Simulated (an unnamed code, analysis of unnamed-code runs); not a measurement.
# LiCl (Fm-3m): Mn_Li, q = +2, part 2 of 2

One charge state (+2) of a substitutional impurity in LiCl (Fm-3m), run in a cell of 64 host atoms with 1 Li taken out and 1 Mn put in.

unnamed code; plane-wave PAW DFT, PBE; relaxation and single points of a defect supercell at fixed charge in a uniform background.

So far: Set-up; Relaxing the atoms, PBE.

In doubt: warnings of the run leave room for a lower electronic state (step 2), so energies may not be the lowest and differences between runs may mislead.

### 2. Relaxing the atoms, PBE (continued)

Level of this step: plane-wave PAW DFT, PBE; relaxation of all atoms of a defect supercell at fixed charge in a uniform background (unnamed code).

Step by step:

```
step  energy less that of the first step (eV)  largest force component (eV/Å)
   1                                   0.0000                          1.4887
   2                                  -1.5459                          0.6108
   3                                  -1.7674                          0.1456
   4                                  -1.7929                          0.0177
   5                                  -1.7926                          0.0184
   6                                  -1.7937                          0.0072
```

Relaxation step 5 was tried and not accepted.

The atoms that moved most (Å, from the sites as typed, ahead of the random displacement, the mean shift of all atoms taken out):

```
atom      dx      dy      dz  length
Cl61  -0.001   0.002  -0.243   0.243
Cl53   0.000  -0.001   0.242   0.242
Cl46  -0.001   0.242  -0.002   0.242
Cl62   0.001  -0.241   0.001   0.241
Cl63  -0.239   0.002  -0.002   0.239
Cl31   0.238   0.000   0.001   0.238
Li50   0.000   0.109  -0.108   0.154
Li58   0.000   0.108   0.109   0.153
```

The largest force component ends at 0.0072 eV/Å, within the tolerance of 0.01 eV/Å. The energy fell by 1.79 eV, counted from the randomly displaced start.

Neighbours of Mn57 at the end:

```
atom  distance (Å)
Cl61         2.331
Cl53         2.331
Cl46         2.332
Cl62         2.333
Cl63         2.335
Cl31         2.336
Li19         3.778
Li60         3.780
Li59         3.780
Li28         3.781
Li44         3.782
Li27         3.782
Li12         3.783
Li51         3.784
Li34         3.792
Li42         3.793
```

### 3. Single point on the relaxed structure

This run also reports how far each state near the gap is spread, and the spin density at the nuclei.

Input file qp2_M2.point/input.yaml:

```yaml
crystal:
  checkpoint: "../qp2_M2.relax_smeared.run"
  host: checkpoint
total_charge: 2
basis:
  ecutwfc: 420
  xc_grid: 2
hamiltonian:
  xc: pbe
kpoints:
  mp_grid: { grid: [1, 1, 1] }
magnetization:
  spin_polarized: true
  initial_magnetization: 2
  spin_locking: { lock_magnetization: hard }
scf:
  occupations: { method: fermi_dirac, width: 0.01 }
  max_iter: 80
output:
  forces: true
  eigenvalues: true
  charged_corrections:
    epsilon: 2.95
    static_epsilon: 15.37
    defect_position: [0.5, 0.5, 0.5]
  eigenstates: { localisation: true }
  populations: true
  efg: {}
  band_densities: [{ bands: [v1, v1] }, { bands: [c1, c1] }]
  write_density: true
  write_potential: true
  volumetric_format: npy
checkpoint:
  read: "../qp2_M2.relax_smeared.run"
  write: "../qp2_M2.point.run"
  compress: false
  write_wavefunctions: false
  write_every: 100000
```

The run is started by

```bash
$ dft run input.yaml --threads 4 --pin off --max-ram 7536MiB --backend cpu --events-out ev --progress --plain --runs-dir out
```

Numbers of over 12 decimals in the logs are rounded to 6 here.

The program printed:

```text
[...]
crystal.checkpoint: the structure is that of <dir>, a `relax` run, at its step 6: its result, under pbe at a charge of 2 e; 64 atoms read, 1 with a starting moment; crystal.structure_sha256 for this input is
[...]
Crystal: 64 atoms, lattice volume = 1091.453 Å³
Basis set: ecut = 420 eV, 21367 PW (Γ), exchange–correlation on 144×144×144 points (8 copies of the dense FFT grid, shifted against one another)
Bands: 230, of which v1, the nominal top of the filled ones, is band 165 counted from 1 (164 counted from 0)
Symmetry: 1 space group operations
[...]
k-points: 1
[...]
Stability of the state it starts from, as read at its close in the collinear treatment: not read negative (Ritz values of 1 − χ₀K, real part plus size of imaginary part, from 0.021 to 0.024, by its mixing steps under no symmetry); [...]
Starting moments: Σ|m| = 2 μB on 1 of 64 sites; this step starts from the density that it was given
[...]
SCF iter   1: F=—  HF=-44908.916839 eV  |F-HF|=—  |Δ(HF+E_count)|=         —  Δρ=1.09e-6 (↑1.09e-6 ↓1.08e-6)  dr2=4.04e-8  dr2_m=1.82e-9  M=2.000 μB ∫|m|=2.416 μB  β_m=0.30  ethr=3.87e-11  ⟨swp⟩=4.0  Hψ=1103  notcnv=0
[...]
spin=Collinear: Resta preconditioning applied to the charge; magnetization (m = ρ↑ − ρ↓) channel mixes plain (no charge-response kernel on spin).
SCF iter   2: F=-44908.916839 eV  HF=-44908.916839 eV  |F-HF|=1.15e-8  |Δ(HF+E_count)|=   3.22e-9  Δρ=6.84e-7 (↑5.66e-7 ↓6.84e-7)  dr2=1.48e-8  dr2_m=1.12e-9  M=2.000 μB ∫|m|=2.416 μB  ethr=1.22e-11  ⟨swp⟩=7.0  Hψ=1986  notcnv=0
SCF 1 converged in 2 iterations: F = -44908.916839 eV  dr2 = 1.48e-8
[...]
SCF converged after 2 iterations
[...]
Magnetization: 2.0000 μB (166.0000 up, 164.0000 down)
Absolute magnetization: 2.4120 μB (∫|ρ↑−ρ↓|, with the PAW one-centre terms)
[...]
Per-site moments (μB) at R_I (Å): [(-4.256559870516589e-6, 1.071617), (2.0675448762555732e-5, 1.050071), (1.069723241042679e-5, 1.049154), [... 61 left out ...]
Free energy (F): -44908.916839 eV
[...]
Internal energy: -44908.916839 eV  (E = F + TS)
E sigma→0 (E₀):  -44908.916839 eV
Fermi energy:    3.728569 (↑ 3.260954, ↓ 3.782096) eV
[...]
--- Forces (eV/Å), atoms counted from 1 ---
  atom   1  Li     0.00105744    -0.00033642    -0.00012761
  atom   2  Li    -0.00082339     0.00055691     0.00041909
  [... 24 atoms left out ...]
  atom  27  Li    -0.00041045     0.00057963     0.00086160
  [... 3 atoms left out ...]
  atom  31  Cl     0.00721257    -0.00148435    -0.00032295
  [... 14 atoms left out ...]
  atom  46  Cl    -0.00046294     0.00106078     0.00075225
  [... 6 atoms left out ...]
  atom  53  Cl     0.00161265     0.00065820    -0.00323418
  [... 3 atoms left out ...]
  atom  57  Mn    -0.00134023     0.00222108    -0.00108917
  [... 1 atom left out ...]
  atom  59  Li     0.00274594    -0.00021650     0.00103313
  atom  60  Li     0.00254752     0.00165022    -0.00033045
  atom  61  Cl     0.00044926    -0.00019579     0.00180291
  atom  62  Cl     0.00075984    -0.00252208     0.00073558
  atom  63  Cl    -0.00601927    -0.00021254     0.00108666
  [... 1 atom left out ...]
  max |Σ_I F_I| component: 1.53e-4 eV/Å
--- PAW observables at the nuclei: V_zz in 10²¹ V/m², potentials from the cell's mean, atoms counted from 1 ---
  [... 52 lines on atoms farther from the defect left out ...]
  atom  27  Li V_zz =    -0.038686   η = 0.1553   by run symmetry: allowed
            electrostatic potential = -165.385129 V   contact ρ = 94.292987 e/Å³   contact ρ_s (e/Å³): all electrons +0.001398, valence +0.001248
  [... 6 lines on atoms farther from the defect left out ...]
  atom  31  Cl V_zz =   +13.642871   η = 0.1405   by run symmetry: allowed
[...]
atom  46  Cl V_zz =   +13.564805   η = 0.0737   by run symmetry: allowed
[...]
atom  53  Cl V_zz =   +13.566894   η = 0.0733   by run symmetry: allowed
[...]
atom  57  Mn V_zz =   +12.365759   η = 0.0040   by run symmetry: allowed
[...]
atom  59  Li V_zz =    -0.038557   η = 0.1421   by run symmetry: allowed
[...]
atom  60  Li V_zz =    -0.038405   η = 0.1456   by run symmetry: allowed
[...]
atom  61  Cl V_zz =   +13.564548   η = 0.0739   by run symmetry: allowed
[...]
atom  62  Cl V_zz =   +13.548677   η = 0.0725   by run symmetry: allowed
[...]
atom  63  Cl V_zz =   +13.658414   η = 0.1405   by run symmetry: allowed
[...]
--- Charged-cell corrections in eV (Makov–Payne, q = +2.000 e, ε = 2.950 of the electrons, 15.370 with the ions) ---
[...]
E_corr1          = +2.690273  (monopole, q²α_M/2εL)
  F Makov-Payne    = n/a  (the rows are of the electrons' constant alone; dft place-levels tells what screens the charge)
[...]
--- Band table (eV) ---
[...]
--- Löwdin populations: 64 sites ---
  site symbol       q [e]    m [muB]
     0     Li      2.3162     0.0000
     1     Li      2.3201     0.0000
  [... 24 atoms left out ...]
    26     Li      2.3234     0.0007
  [... 3 atoms left out ...]
    30     Cl      7.4209    -0.0141
  [... 14 atoms left out ...]
    45     Cl      7.4143    -0.0022
  [... 6 atoms left out ...]
    52     Cl      7.4142    -0.0021
  [... 3 atoms left out ...]
    56     Mn     14.0338     2.0188
  [... 1 atom left out ...]
    58     Li      2.3233     0.0006
    59     Li      2.3234     0.0007
    60     Cl      7.4140    -0.0020
    61     Cl      7.4149    -0.0023
    62     Cl      7.4205    -0.0141
  [... 1 atom left out ...]
  spilling = 0.005317 (of n_electrons = 330.000000)
--- Band densities, each state counted as filled ---
  window                                       electrons  max residual (eV)  cut levels
  bands: [v1, v1]                    1.000000 + 1.000000             4.6e-4           0
  bands: [c1, c1]                    1.000000 + 1.000000             4.7e-4           0
```

Run time: 19 s. Hardware: 4 threads of Arm Neoverse V1, shared host; peak memory 1.6 GiB; 70 s of CPU time.

States next to the filling edge at the first k-point, on the run's own zero (eigenstates.tsv). The participation number counts the atoms that a state is spread over, of 64; bands count from 0.

```
spin  band  energy (eV)  occupation  participation  largest share on  share
down   158        1.635        1.00            9.8              Cl14   0.12
down   159        1.635        1.00           14.7               Cl7   0.12
down   160        1.799        1.00           31.7               Cl7   0.05
down   161        1.800        1.00           32.7              Cl22   0.04
down   162        1.801        1.00           32.6               Cl5   0.04
down   163        3.570        1.00            1.5              Mn57   0.82
down   164        3.994        0.00            1.4              Mn57   0.83
down   165        4.088        0.00            1.4              Mn57   0.84
down   166        4.679        0.00            2.0              Mn57   0.69
down   167        5.034        0.00            1.9              Mn57   0.71
down   168        8.028        0.00           60.2              Li49   0.03
  up   160        1.799        1.00           32.5               Cl7   0.04
  up   161        1.800        1.00           33.1              Cl22   0.04
  up   162        1.801        1.00           32.7               Cl5   0.04
  up   163        1.822        1.00            7.9              Mn57   0.32
  up   164        1.833        1.00            7.5              Mn57   0.33
  up   165        2.635        1.00            1.7              Mn57   0.76
  up   166        3.887        0.00            2.5              Mn57   0.61
  up   167        4.006        0.00            2.5              Mn57   0.62
  up   168        8.004        0.00           58.5              Li49   0.03
  up   169        8.517        0.00           56.0              Li41   0.04
  up   170        8.532        0.00           50.6              Li25   0.05
```

Under PBE at the zone centre alone, the highest filled state is spin down, spread over 1 of 64 atoms, and the lowest empty one, 0.32 eV above it, is spin up, spread over 2 of 64 atoms.

Löwdin populations of the atoms near the centre, and their excess over far atoms of the same element, which can also hold differences between inequivalent host sites (the log counts sites from 0):

```
atom  distance from the centre (Å)  electrons  excess
Mn57                          0.00     14.034       -
Cl61                          2.33      7.414  -0.193
Cl62                          2.33      7.415  -0.192
Cl46                          2.33      7.414  -0.192
Cl63                          2.33      7.420  -0.186
Cl53                          2.34      7.414  -0.193
Cl31                          2.34      7.421  -0.186
Li59                          3.78      2.323   0.004
```

The largest moments in the atoms' spheres: Mn57 1.85, Cl31 -0.01, Cl63 -0.01, Cl62 0.00, Cl46 0.00, Cl53 0.00 μB.

Contact couplings A = (2/3) μ0 ge μB gN μN ρs / (2S h), for each element's most abundant magnetic isotope:

```
atom  isotope  distance from the centre (Å)  contact spin density (e/Å³)  A (MHz)
Mn57     55Mn                          0.00                        -1.53   -125.6
Cl63     35Cl                          2.33                       0.0151      0.5
Cl31     35Cl                          2.34                       0.0150      0.5
Cl16     35Cl                          4.42                       0.0124      0.4
Cl56     35Cl                          4.43                       0.0124      0.4
Li34      7Li                          3.80                      0.00308      0.4
Cl24     35Cl                          4.43                       0.0121      0.4
Cl48     35Cl                          4.42                       0.0121      0.4
Li58      7Li                          3.79                      0.00305      0.4
Li42      7Li                          3.79                      0.00294      0.4
```

Spin density in the ac plane at fractional y = 0.500, through the centre, with atoms of Li and Cl and Mn within 0.45 Å of it.

Values in e/Å³, 13 rows by 16 columns, each cell a mean:
```
0.0 0.0 0.0 0.0 0.0 0.0 0.0 0.0 0.0 0.0 0.0 0.0 0.0 0.0 0.0 0.0
0.0 0.0 0.0 0.0 0.0 0.0 0.0 0.0 0.0 0.0 0.0 0.0 0.0 0.0 0.0 0.0
0.0 0.0 0.0 0.0 0.0 0.0 0.0 0.0 0.0 0.0 0.0 0.0 0.0 0.0 0.0 0.0
0.0 0.0 0.0 0.0 0.0 0.0 0.0 0.0 0.0 0.0 0.0 0.0 0.0 0.0 0.0 0.0
0.0 0.0 0.0 0.0 0.0 0.0 0.0 0.0 0.0 0.0 0.0 0.0 0.0 0.0 0.0 0.0
0.0 0.0 0.0 0.0 0.0 0.0 0.0 0.3 0.2 0.0 0.0 0.0 0.0 0.0 0.0 0.0
0.0 0.0 0.0 0.0 0.0 0.0 0.0 1.0 1.9 0.1 0.0 0.0 0.0 0.0 0.0 0.0
0.0 0.0 0.0 0.0 0.0 0.0 0.0 0.0 0.1 0.0 0.0 0.0 0.0 0.0 0.0 0.0
0.0 0.0 0.0 0.0 0.0 0.0 0.0 0.0 0.0 0.0 0.0 0.0 0.0 0.0 0.0 0.0
0.0 0.0 0.0 0.0 0.0 0.0 0.0 0.0 0.0 0.0 0.0 0.0 0.0 0.0 0.0 0.0
0.0 0.0 0.0 0.0 0.0 0.0 0.0 0.0 0.0 0.0 0.0 0.0 0.0 0.0 0.0 0.0
0.0 0.0 0.0 0.0 0.0 0.0 0.0 0.0 0.0 0.0 0.0 0.0 0.0 0.0 0.0 0.0
0.0 0.0 0.0 0.0 0.0 0.0 0.0 0.0 0.0 0.0 0.0 0.0 0.0 0.0 0.0 0.0
```
Columns run along a (10.3 Å), rows up along c (10.3 Å). Atoms in or near the plane, at fractional coordinates: Li at (0.00, 0.00), Li at (0.24, 0.24), Cl at (0.00, 0.25), Cl at (0.26, 0.00), Li at (0.00, 0.50), Li at (0.24, 0.76), Cl at (0.00, 0.74), Cl at (0.27, 0.50), Li at (0.50, 0.00), Li at (0.76, 0.24), Cl at (0.50, 0.27), Cl at (0.74, 0.00), Mn at (0.50, 0.50), Li at (0.76, 0.76) and more.

Valence density in the ac plane at fractional y = 0.500, through the centre, with atoms of Li and Cl and Mn within 0.45 Å of it. It is the smooth field of the valence electrons, not physical close to the nuclei.

Ten steps, logarithmic in the rise over the least value, from '_' (0 e/Å³) to '@' (22 e/Å³), each cell a mean:
```
**--____..--==--====::____--**++..__..--========::..__..++
..________::--==--::..________________::--==----..________
____________........____________________........__________
::::..____________________......______________________..::
====::..____====::______..------::..______--==::____..--==
::==--..__::**##==____..--========::____::**##++__..::====
--==--..____==++::____..--==..--==::..____==++::__..::====
==--::..______________..::======--::________________..--==
::....__________________..::----::..__________________..::
____________..::::::..__..::::::........::::::..__________
--..______::--======::..::++##**==..::--======::..______::
##==______::==--::==--::--##@@@@**::::==--::==--..____::**
**--______::====--==--::--##@@%%++::::====--==--..____..++
..________..::--==--::....--====::....::--==--::__________
..__________........____..::::::..____........__________..
--::..________________..::--==----..________________..::::
====--..____..::______..--==--====::______..::______::--==
..==--::__..****==____..--==::--==::..__..++##==__..::==--
====--..__..****==____..::======--::____..++##==__..::====
----::______..::________..::::::..________..::______..::--
....__________..________________________________________..
__________..::::::..__________________..::::::::..________
--..____..::======--..____..--::____..::======--::______::
##==____..--==::--==::..__==##**::__..--==::--==::..__::**
```
Columns run along a (10.3 Å), rows up along c (10.3 Å). Atoms in or near the plane, at fractional coordinates: Li at (0.00, 0.00), Li at (0.24, 0.24), Cl at (0.00, 0.25), Cl at (0.26, 0.00), Li at (0.00, 0.50), Li at (0.24, 0.76), Cl at (0.00, 0.74), Cl at (0.27, 0.50), Li at (0.50, 0.00), Li at (0.76, 0.24), Cl at (0.50, 0.27), Cl at (0.74, 0.00), Mn at (0.50, 0.50), Li at (0.76, 0.76) and more.

Electrostatic potential energy in the ac plane at fractional y = 0.500, through the centre, with atoms of Li and Cl and Mn within 0.45 Å of it. With pseudopotentials it is smooth inside the atoms' cores, unlike the true potential.

Ten even steps from '0' (-49 eV) to '9' (7 eV), each cell a mean:
```
46899620159986447997200489975
88999975689998889999755899998
99999999999999999999999999999
89999998999999999999998999999
35899865799997668999865799974
01699732589972014899732589840
02699855699961003899855699840
46899988999984126999988999985
99999999999998778999999999999
99999998899998778999888999999
67999963248974125897324899987
25899830016850002783001599974
46899840027861003784101699975
88999986579986447998656899998
99999999999998889999999999999
78999999999996558999999999998
14899877899972004899977899962
01699743589961003899743589830
02799743589985236999743589851
67999977899999889999977899986
99999999999999999999999999999
99999988899999999999988999999
67999842379997668998523699987
25899610048985237997100289974
```
Columns run along a (10.3 Å; values clipped at the 3rd and 97th percentile), rows up along c (10.3 Å). Atoms in or near the plane, at fractional coordinates: Li at (0.00, 0.00), Li at (0.24, 0.24), Cl at (0.00, 0.25), Cl at (0.26, 0.00), Li at (0.00, 0.50), Li at (0.24, 0.76), Cl at (0.00, 0.74), Cl at (0.27, 0.50), Li at (0.50, 0.00), Li at (0.76, 0.24), Cl at (0.50, 0.27), Cl at (0.74, 0.00), Mn at (0.50, 0.50), Li at (0.76, 0.76) and more.

From the caveats of place-levels on the PBE run of this state at the zone centre alone, each cut to its opening words:

- charge +2 (2 μB): it parts from the run that its charge is read beside by 2 carriers, of which the mean alone is read, by its potential at epsilon 2.95, taken for that of held [...]
- charge +2 (2 μB): its only k-point is the zone centre, where a defect's energies can be off by tenths of an eV or more
- charge +2 (2 μB): flagged: stability check not made

### 4. Summary of results

```yaml
charge: +2
total_moment: 2.00 μB, locked in the input
energy_over_the_lowest_state_of_this_charge_uncorrected: 0.67 eV
energy_gained_in_the_first_finished_relaxation_of_this_state_as_set_up: 1.79 eV, from the randomly displaced start
largest_displacement_from_the_ideal_sites: 0.24 Å
neighbours_of_mn57: Cl 2.33, Cl 2.33, Cl 2.33, Cl 2.33, Cl 2.34, Cl 2.34 Å
move_of_mn57_off_its_site: 0.00 Å
highest_filled_state_at_the_first_k_point: spin down, spread over 1 of 64 atoms
lowest_empty_state_at_the_first_k_point: 0.32 eV above it, spin up, spread over 2 of 64 atoms
largest_moment_in_an_atom_s_sphere: 1.85 μB on Mn57
largest_contact_hyperfine_coupling: -126 MHz (55Mn, Mn57)
```

What this shows: At charge +2 the cell relaxes by 1.79 eV from its start (a figure that depends in part on that start) in its first finished relaxation; after the last one (PBE) atoms stand up to 0.24 Å from the ideal sites; at the first k-point the highest filled state is spread over 1 of 64 atoms and the lowest empty one lies 0.32 eV above it. place-levels (PBE) holds charge +2 at 4 μB (lowest) and 2 μB (0.63 eV over the lowest). Another run of this charge, with another spin or start, lies 0.67 eV lower under PBE at the zone centre alone, so this is not the ground state. The energy fell by 1.794 eV from the randomly displaced start; against the sites as typed, Cl61 ends farthest off, by 0.24 Å, once the mean shift is taken out. What this leaves open: sampling at the zone centre alone can move energies of charged and open-shell states by tenths of an eV or more in cells of this size; PBE makes the gap too small and tends to spread out bound carriers.

[Logs are printed without paths, hosts, clocks, repeated set-up lines and the standing remarks that a program may print on its own settings, such as how far it seeks lower states.]

[Hosts, paths, dates, database ids (printed as entryN), source tags and the programs' standing remarks are cut or masked in the printed files.]

[A defect's name tells the site on which it was built; relaxed atoms can leave that site.]

[For some hosts the program warned that the k-mesh of the response run may be too coarse for force constants and the static dielectric constant; such warnings are not shown here.]
